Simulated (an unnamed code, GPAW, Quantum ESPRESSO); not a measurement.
# The valence band of HfO2 as photoemission sees it

Wanted: projected DOS of HfO2, weighted into photoemission and X-ray emission spectra, at several levels of theory.

Main program and level: unnamed code, Quantum ESPRESSO 7.5 and GPAW 26.7.0; DFT, PBEsol, plane-wave PAW, default files, scalar-relativistic, in the first sound run; inputs show where later runs differ.

This is a report of a sequence of runs, with most program output left out.

**1. The structure**

The structure is tetragonal, space group P4_2/nmc (No. 137). The conventional cell has a = 3.558 Å, b = 3.558 Å, c = 5.172 Å, α = 90.00°, β = 90.00°, γ = 90.00°. Nearest to Hf lie 8 O at 2.05 to 2.37 Å. Nearest to O lie 4 Hf at 2.05 to 2.37 Å. Farther neighbours and most contacts between anions are not listed.

**2. Self-consistent run, DOS and bands**

First the ground state, then the DOS by atom and shell, which the cross sections turn into spectra. The DOS is taken on a denser mesh than the density.

input.yaml

```yaml
crystal:
  lattice:
    - [3.55801933, 0.0, 0.0]
    - [0.0, 3.55801933, 0.0]
    - [0.0, 0.0, 5.17186121]
  atoms:
    - { symbol: Hf, position: [0.0, 0.0, 0.0] }
    - { symbol: Hf, position: [0.5, 0.5, 0.5] }
    - { symbol: O, position: [0.0, 0.5, 0.19720788] }
    - { symbol: O, position: [0.5, 0.0, 0.30279212] }
    - { symbol: O, position: [0.5, 0.0, 0.80279212] }
    - { symbol: O, position: [0.0, 0.5, 0.69720788] }
kpoints:
  mp_grid: { grid: [8, 8, 6] }
  band_path:
    path:
      - [[0.0, 0.0, 0.0], [0.0, 0.5, 0.0], [0.5, 0.5, 0.0], [0.0, 0.0, 0.0], [0.0, 0.0, 0.5], [0.0, 0.5, 0.5], [0.5, 0.5, 0.5], [0.0, 0.0, 0.5]]
      - [[0.0, 0.5, 0.0], [0.0, 0.5, 0.5]]
      - [[0.5, 0.5, 0.0], [0.5, 0.5, 0.5]]
    npoints: 10
scf:
  occupations: { method: fermi_dirac, width: 0.02 }
  n_extra_bands: 16
hamiltonian:
  xc: pbesol
  pseudopotentials: { kind: paw }
output:
  forces: true
  stress: true
  dos:
    projected: true
    de: 0.05
    e_range: [-36, 12]
    nscf_kmesh: { grid: [12, 12, 8] }
  fatbands: true
  write_density: true
  write_potential: true
  elf: true
  volumetric_format: npy
```

Run with:

```console
> dft run input.yaml --threads 4 --pin off --max-ram 12288MiB --backend cpu --events-out ev --progress --plain --runs-dir out
```

The job ended after 12 s (4 threads of Intel Xeon Platinum 8375C at 2.90GHz (Ice Lake), shared host; peak memory 0.79 GiB; 39 s of CPU time).

This step gave:

- free energy: -33450.2989 eV
- Fermi energy: 17.39 eV
- symmetry operations: 16
- pressure: 1.876 GPa
- gap on the k-mesh: 4.645 eV
- zero of energy: valence-band maximum
- share of occupied states in no projected shell: 0.0025 of the occupied states in the window
- gap on the path: 4.645 eV
- least direct gap on the path: 4.716 eV
- valence top on path: 0 eV

Electronic bands along the path, in eV, zero at the valence-band maximum; v1 is the highest filled band, c1 the lowest empty one:

```
    point     v4     v3     v2     v1    c1    c2    c3    c4
        Γ  -0.69  -0.12  -0.07  -0.07  4.64  4.69  5.92  6.17
  halfway  -1.05  -0.76  -0.29  -0.05  5.12  5.52  5.62  6.15
        X  -1.42  -1.42  -0.15  -0.15  5.08  5.08  6.13  6.13
  halfway  -0.69  -0.69  -0.31  -0.31  5.55  5.55  5.84  5.84
        M  -0.81  -0.81  -0.51  -0.51  5.71  5.71  6.12  6.12
  halfway  -1.00  -0.32  -0.19  -0.03  5.59  5.63  5.80  5.84
        Γ  -0.69  -0.12  -0.07  -0.07  4.64  4.69  5.92  6.17
  halfway  -0.92  -0.92  -0.04  -0.04  4.87  4.98  5.91  5.93
        Z  -0.63  -0.63   0.00   0.00  5.35  5.35  5.66  5.66
  halfway  -1.46  -0.98  -0.77  -0.43  5.28  5.33  5.84  5.86
        R  -1.39  -1.39  -0.95  -0.95  5.22  5.22  5.60  5.60
  halfway  -1.08  -1.08  -0.70  -0.70  5.67  5.67  5.87  5.87
        A  -1.44  -1.44  -0.01  -0.01  5.95  5.95  6.26  6.26
  halfway  -1.28  -1.28  -0.50  -0.50  5.44  5.44  6.06  6.06
        Z  -0.63  -0.63   0.00   0.00  5.35  5.35  5.66  5.66
jump to X  -1.42  -1.42  -0.15  -0.15  5.08  5.08  6.13  6.13
  halfway  -1.64  -1.64  -0.53  -0.53  5.16  5.16  5.86  5.86
        R  -1.39  -1.39  -0.95  -0.95  5.22  5.22  5.60  5.60
jump to M  -0.81  -0.81  -0.51  -0.51  5.71  5.71  6.12  6.12
  halfway  -1.16  -1.16  -0.18  -0.18  5.84  5.84  6.19  6.19
        A  -1.44  -1.44  -0.01  -0.01  5.95  5.95  6.26  6.26
```

Of the projections kept (Hf s, Hf d, Hf f, O s, O p, not projected), the largest for each band there; the rest of the weight can lie on other orbitals:

```
point        v4        v3        v2        v1         c1         c2         c3         c4
    Γ  O p 0.80  O p 0.95  O p 0.98  O p 0.98  Hf d 0.68  Hf d 0.99  Hf d 0.56  Hf d 1.00
    X  O p 0.87  O p 0.87  O p 0.94  O p 0.94  Hf d 0.89  Hf d 0.89  Hf d 0.81  Hf d 0.81
    M  O p 0.82  O p 0.82  O p 0.86  O p 0.86  Hf d 0.61  Hf d 0.61  Hf d 0.97  Hf d 0.97
    Γ  O p 0.80  O p 0.95  O p 0.98  O p 0.98  Hf d 0.68  Hf d 0.99  Hf d 0.56  Hf d 1.00
    Z  O p 0.93  O p 0.93  O p 0.98  O p 0.98  Hf d 0.99  Hf d 0.99  Hf d 0.74  Hf d 0.74
    R  O p 0.92  O p 0.92  O p 0.96  O p 0.96  Hf d 0.93  Hf d 0.93  Hf d 0.93  Hf d 0.93
```

The DOS has structure finer than the step of the table below, so its rows give means over 2 eV, whole bins alone (the curve runs from -30.7 to 14.3 eV). Peaks (eV: height): total -28.8: 46.2, -9.9: 153; Hf 4f -9.9: 152; O 2p -4.2: 5.08, -3.7: 5.77, -1.0: 6.51, -0.4: 6.64; Hf 5d 5.5: 8.05, 5.9: 10.4, 7.5: 4.93, 9.1: 3.62; Hf 6s -16.8: 0.389, 7.5: 0.438, 10.6: 0.528, 14.0: 0.861.

* holds the states left over by the projection beside any projected weight of its own. Table of DOS by E, zero at the valence-band maximum; means over each step; 7 of 8 lines; values in states/eV/cell:

```
E (eV)   total    Hf 4f     O 2p    Hf 5d    Hf 6s   Hf 6p*     O 2s
   -28    4.33        0   0.0878   0.0140  0.00675        0   0.0306
   -26       0        0        0        0        0        0        0
   -24       0        0        0        0        0        0        0
   -22       0        0        0        0        0        0        0
   -20       0        0        0        0        0        0        0
   -18   0.347   9.4e-4  0.00198  0.00947   0.0940  0.00831    0.232
   -16    3.65   0.0234   0.0150    0.455    0.127    0.111     2.92
   -14       0        0        0        0        0        0        0
   -12       0        0        0        0        0        0        0
   -10    14.0     13.9   0.0544  0.00825  0.00301  0.00169   0.0160
    -8       0        0        0        0        0        0        0
    -6   0.296  0.00110    0.193   0.0749   0.0219  0.00203  0.00252
    -4    4.68   0.0205     3.41     1.02    0.131   0.0632   0.0411
    -2    4.18   0.0216     3.51    0.448   0.0556   0.0815   0.0573
     0    2.85   0.0125     2.59    0.170   0.0135   0.0416   0.0193
     2       0        0        0        0        0        0        0
     4  0.0556        0  0.00662   0.0448  0.00331   5.9e-4   2.6e-4
     6    3.97   7.2e-4    0.468     3.32   0.0675   0.0682   0.0451
     8    3.13   5.5e-4    0.343     1.96    0.169    0.272    0.382
    10    3.65   7.2e-4    0.845     2.07    0.274    0.369   0.0915
    12    1.22   2.0e-4    0.104    0.129    0.290    0.670   0.0220
```

Sums over each group's atoms; a table of it gives point samples, which can step over narrow peaks. Table of DOS of the group by E, zero at the valence-band maximum; values in states/eV:

```
E (eV)  Hf1: Hf 4f  O3: O 2p  Hf1: Hf 5d  Hf1: Hf 6s  O3: O 2s  Hf1: Hf 5p
 -20.0           0         0           0           0         0           0
 -17.5     0.00157   0.00312     0.00863       0.192     0.414           0
 -15.0           0         0           0           0         0           0
 -12.5           0         0           0           0         0           0
 -10.0        63.4     0.322      0.0233      0.0112    0.0269           0
  -7.5           0         0           0           0         0           0
  -5.0     0.00612     0.988       0.354      0.0979    0.0137           0
  -2.5      0.0132      2.08       0.299      0.0540    0.0516           0
   0.0     0.00679      1.64      0.0313     0.00153   0.00955           0
   2.5           0         0           0           0         0           0
   5.0      1.6e-4     0.114       0.878      0.0365    0.0110           0
   7.5      6.3e-4     0.347        3.35       0.356     0.822           0
  10.0      6.4e-4     0.842        1.87       0.161    0.0584           0
  12.5      1.2e-4    0.0446      0.0420       0.178    0.0125           0
```

This run's widths, added to any smearing of the DOS itself: Gaussian 0.3 eV, Lorentzian 0.2 eV plus 0.05 an eV of depth. The intensity by binding energy, zero at the valence-band maximum; values in % of the maximum within 13 eV:

```
binding energy (eV)  21.2 eV  150 eV  250 eV  1486.7 eV  5414.7 eV
                  0     40.8    2.17   0.748      0.350      0.679
                  2     65.3    3.17    1.14      0.734       1.95
                  4     88.3    3.60    1.40       1.31       4.13
                  6     5.53    1.09   0.950      0.953       1.23
                  8     1.05    3.68    3.64       3.65       3.79
                 10        -    96.0    96.0       96.0       96.0
                 12        -    3.18    3.14       3.15       3.39
                 14        -    1.11   0.960      0.978       1.50
                 16        -    4.25    2.31       2.38       7.13
                 18        -   0.779   0.493      0.528       1.58
                 20        -   0.253   0.194      0.240      0.887
                 22        -   0.161   0.130      0.204       1.12
                 24        -   0.140   0.110      0.254       1.97
                 26        -   0.195   0.139      0.535       5.18
                 28        -   0.839   0.540       3.01       32.0
                 30        -   0.660   0.425       2.34       24.8
```

Maxima picked by a test of local sharpness, so broad peaks and shoulders can be missing; peaks within 0.45 eV of a curve's cut are left out. Valence peaks, by row:

```
photon energy (eV)  binding energy (eV)  height (% of the maximum within 13 eV)  main shell  its share (%)
              21.2                4.203                                   90.66        O 2p          63.77
              21.2                1.003                                     100        O 2p             85
              21.2                0.453                                   94.77        O 2p          90.41
               150                16.05                                    4.29        O 2s          87.87
               150                9.903                                     100       Hf 4f          99.83
               250                9.903                                     100       Hf 4f          99.94
              1487                 28.9                                   6.026       Hf 5p          98.45
              1487                9.903                                     100       Hf 4f          99.94
              5415                 28.9                                   64.45       Hf 5p          99.63
              5415                 16.1                                   7.244        O 2s           68.8
              5415                9.903                                     100       Hf 4f           99.7
              5415                4.253                                   4.436       Hf 5d          78.85
```

The intensity has structure finer than the step of the table below, so its rows give means over 1 eV, whole bins alone (the curve runs from -30.7 to 1.42 eV). Peaks (eV: height): Hf L-beta5 -16.1: 33.5, -3.6: 100.0; O K -3.8: 71.1, -0.9: 99.9; O K, E along x -3.7: 74.3, -1.0: 99.1; O K, E along y -3.7: 74.3, -1.0: 99.1; O K, E along z -4.0: 65.5, -0.6: 107.

Shapes are the site's partial DOS without matrix elements, which overweights lines from ligand s bands. Intensity against emission energy less the core level's binding energy, zero at the valence-band maximum; means over each step; values in % of the unpolarised maximum:

```
emission energy less the core level's binding energy (eV)  Hf L-beta5     O K  O K, E along x  O K, E along y  O K, E along z
                                                      -30        3.61   0.734           0.762           0.762           0.677
                                                      -29        4.01    1.47            1.55            1.55            1.31
                                                      -28        4.21   0.949            1.02            1.02           0.813
                                                      -27        4.33   0.351           0.375           0.375           0.304
                                                      -26        4.55   0.174           0.184           0.184           0.155
                                                      -25        4.97   0.115           0.120           0.120           0.104
                                                      -24        5.66  0.0900          0.0933          0.0933          0.0834
                                                      -23        6.68  0.0795          0.0818          0.0818          0.0749
                                                      -22        8.18  0.0762          0.0779          0.0779          0.0728
                                                      -21        10.4  0.0778          0.0791          0.0791          0.0752
                                                      -20        13.7  0.0843          0.0854          0.0854          0.0822
                                                      -19        18.4   0.100           0.101           0.101          0.0986
                                                      -18        24.8   0.153           0.154           0.154           0.153
                                                      -17        30.9   0.298           0.296           0.296           0.302
                                                      -16        33.2   0.345           0.338           0.338           0.360
                                                      -15        30.2   0.213           0.210           0.210           0.219
                                                      -14        25.1   0.182           0.183           0.183           0.181
                                                      -13        21.1   0.211           0.213           0.213           0.208
                                                      -12        19.3   0.284           0.288           0.288           0.278
                                                      -11        19.5   0.591           0.605           0.605           0.563
                                                      -10        21.5    1.54            1.59            1.59            1.45
                                                       -9        25.8   0.938           0.953           0.953           0.907
                                                       -8        33.3   0.881           0.886           0.886           0.872
                                                       -7        45.6    1.56            1.57            1.57            1.54
                                                       -6        63.7    5.79            5.84            5.84            5.68
                                                       -5        84.3    30.4            29.2            29.2            32.7
                                                       -4        97.8    66.9            68.5            68.5            63.8
                                                       -3        97.7    62.6            64.5            64.5            58.6
                                                       -2        87.6    67.4            69.3            69.3            63.8
                                                       -1        72.6    95.9            95.5            95.5            96.9
                                                        0        55.3    51.9            47.0            47.0            61.7
```

Shapes are the site's partial DOS without matrix elements, which overweights lines from ligand s bands. Emission peaks, by row:

```
          line  energy (eV)  height (%)
    Hf L-beta5        -16.1       33.48
    Hf L-beta5       -3.553         100
           O K       -3.753       71.16
           O K       -0.803         100
O K, E along x       -3.703       74.37
O K, E along x       -1.003       99.15
O K, E along y       -3.703       74.37
O K, E along y       -1.003       99.15
O K, E along z       -4.003       65.56
O K, E along z       -0.603       107.4
```

Table of broadened DOS, unweighted empty DOS by E, zero at the valence-band maximum; read off at these points:

E (eV), broadened DOS, unweighted empty DOS (states/eV/cell) and a bar:
```
     4.00       0.00 
     4.50       0.06 
     5.00       1.85 #######
     5.50       7.04 #########################
     5.77       8.35 ##############################
     6.00       6.71 ########################
     6.50       0.44 ##
     7.00       0.47 ##
     7.50       4.41 ################
     7.67       4.95 ##################
     8.00       4.01 ##############
     8.50       2.40 #########
     9.00       3.81 ##############
     9.37       4.94 ##################
     9.50       4.79 #################
    10.00       3.39 ############
    10.50       2.80 ##########
    11.00       1.91 #######
    11.50       1.24 ####
    12.00       1.03 ####
    12.50       1.07 ####
    13.00       1.76 ######
    13.50       2.34 ########
```

Valence density in the ac plane at fractional y = 0.000, with atoms of Hf and O within 0.2 Å of it. It is the smooth field of the valence electrons, not physical close to the nuclei.

Values in e/Å³, 20 rows by 14 columns, each cell a mean:
```
26 19  9  2  1  1  1  1  1  1  1  3 10 21
13  9  4  1  1  1  2  3  2  1  1  2  5 10
 4  3  1  1  1  3  5  6  4  2  1  1  2  3
 1  1  0  1  1  3  6  7  6  3  1  0  0  1
 0  0  0  0  1  3  5  6  5  2  1  0  0  0
 0  0  0  0  1  1  3  3  2  1  0  0  0  0
 0  0  0  0  0  1  1  1  1  0  0  0  0  0
 0  0  0  0  0  0  0  0  0  0  0  0  0  0
 0  0  0  0  0  0  0  0  0  0  0  0  0  0
 0  0  0  0  0  0  0  0  0  0  0  0  0  0
 0  0  0  0  0  1  1  1  1  0  0  0  0  0
 0  0  0  0  1  1  2  3  2  1  0  0  0  0
 0  0  0  0  1  2  5  6  4  2  1  0  0  0
 0  0  0  0  1  3  6  7  6  3  1  0  0  0
 0  0  0  0  1  3  5  6  5  2  1  0  0  0
 0  0  0  0  1  1  3  3  2  1  1  0  0  0
 2  2  1  0  0  1  1  1  1  1  0  1  1  2
10  8  4  1  0  0  0  0  0  0  0  1  4  8
24 17  8  2  0  0  0  0  0  0  1  3  9 19
33 24 11  3  1  0  0  0  0  0  1  4 13 26
```
Columns run along a (3.6 Å), rows up along c (5.2 Å). Atoms in or near the plane, at fractional coordinates: Hf at (0.00, 0.00), O at (0.50, 0.30), O at (0.50, 0.80).

ELF in the ac plane at fractional y = 0.000, with atoms of Hf and O within 0.2 Å of it. It is the smooth field of the valence electrons, not physical close to the nuclei.

Ten even steps from '0' (0.01) to '9' (0.85), each cell a mean:
```
99952578742699
99734899983479
76327986896246
21148963698311
00148976898300
00147999997300
00025788874100
00001234321000
00000011100000
00001233321000
00135788875200
00158999997410
00268976898520
00269853698510
00159976898410
11027999996111
65313688862135
99731234311489
99961011102799
99961123212799
```
Columns run along a (3.6 Å), rows up along c (5.2 Å). Atoms in or near the plane, at fractional coordinates: Hf at (0.00, 0.00), O at (0.50, 0.30), O at (0.50, 0.80).

Electrostatic potential energy in the ac plane at fractional y = 0.000, with atoms of Hf and O within 0.2 Å of it. With pseudopotentials it is smooth inside the atoms' cores, unlike the true potential.

Ten even steps from '_' (-29 eV) to '@' (20 eV), each cell a mean:
```
......--##%%%%%%%%%%**--....
__..::++##**==--==####==::..
::--++####--____..==##**==--
****##%%##::______--%%%%##**
%%%%%%@@%%--____..==%%@@%%%%
@@@@@@@@@@**--::==##@@@@@@@@
@@@@@@@@@@@@%%%%%%@@@@@@@@@@
@@@@@@@@@@@@@@@@@@@@@@@@@@@@
@@@@@@@@@@@@@@@@@@@@@@@@@@@@
@@@@@@@@@@@@@@@@@@@@@@@@@@@@
@@@@@@@@@@@@%%%%%%@@@@@@@@@@
@@@@@@@@@@##==--++##@@@@@@@@
@@@@@@@@%%==..__..++@@@@@@@@
@@@@@@@@##::______--%%@@@@@@
%%%%@@@@%%--____..==%%@@%%%%
**####%%%%**--::==##%%%%####
--==++##%%@@%%%%%%@@%%##++--
__..::++##@@@@@@@@%%##==::..
......==##%%@@@@@@%%**--....
::..__--**%%@@@@@@%%**::__..
```
Columns run along a (3.6 Å; values clipped at the 3rd and 97th percentile), rows up along c (5.2 Å). Atoms in or near the plane, at fractional coordinates: Hf at (0.00, 0.00), O at (0.50, 0.30), O at (0.50, 0.80).

Recipe: projected DOS times atomic cross section and asymmetry factor (unpolarised light, 54.7° from the beam), occupied states only, Fermi edge at 300 K, a Lorentzian width of 0.2 eV growing by 0.05 eV per eV of binding energy, and a resolution of 0.3 eV. Curves are cut 10 eV under the photon energy, above any shell that the free atom's threshold puts out of reach, or at the lower edge of the window: 8.9 eV at 21.2 eV, 30.7 eV at 150 eV, 30.7 eV at 250 eV, 30.7 eV at 1486.7 eV and 30.7 eV at 5414.7 eV. A star in tables and legends marks shells that hold the states left over by the projection (0.2 % of the filled ones), a stand-in for orbitals that the files don't project on. Matrix elements of the solid and inelastic losses aren't modelled, nor non-dipole terms, which matter above 3 keV.

How the area divides among the shells (%):

```
shell  21.2 eV  150 eV  250 eV  1486.7 eV  5414.7 eV
Hf 5p      0.0     2.4     1.8       10.5       52.4
Hf 5d     22.2     0.2     0.2        1.8        4.1
Hf 4f      0.0    80.4    91.3       84.5       39.1
 O 2s      0.0     5.7     3.2        2.6        3.7
 O 2p     77.7    11.3     3.6        0.5        0.2
```

At this level the gap is 4.64 eV on the path.

(Continued in part 2 of 3.)

[Logs are printed without paths, hosts, clocks, repeated set-up lines and the standing remarks that a program may print on its own settings, such as how far it seeks lower states.]

[Hosts, paths, dates, database ids (printed as entryN), source tags and the programs' standing remarks are cut or masked in the printed files.]

[Maps of the electrostatic potential energy from the unnamed code leave out the sawtooth potential of an applied field or a dipole correction, so their vacuum need not be flat; work functions include it.]

[Peak lists hold at most the 14 tallest peaks of each spectrum; further lines can be left out.]
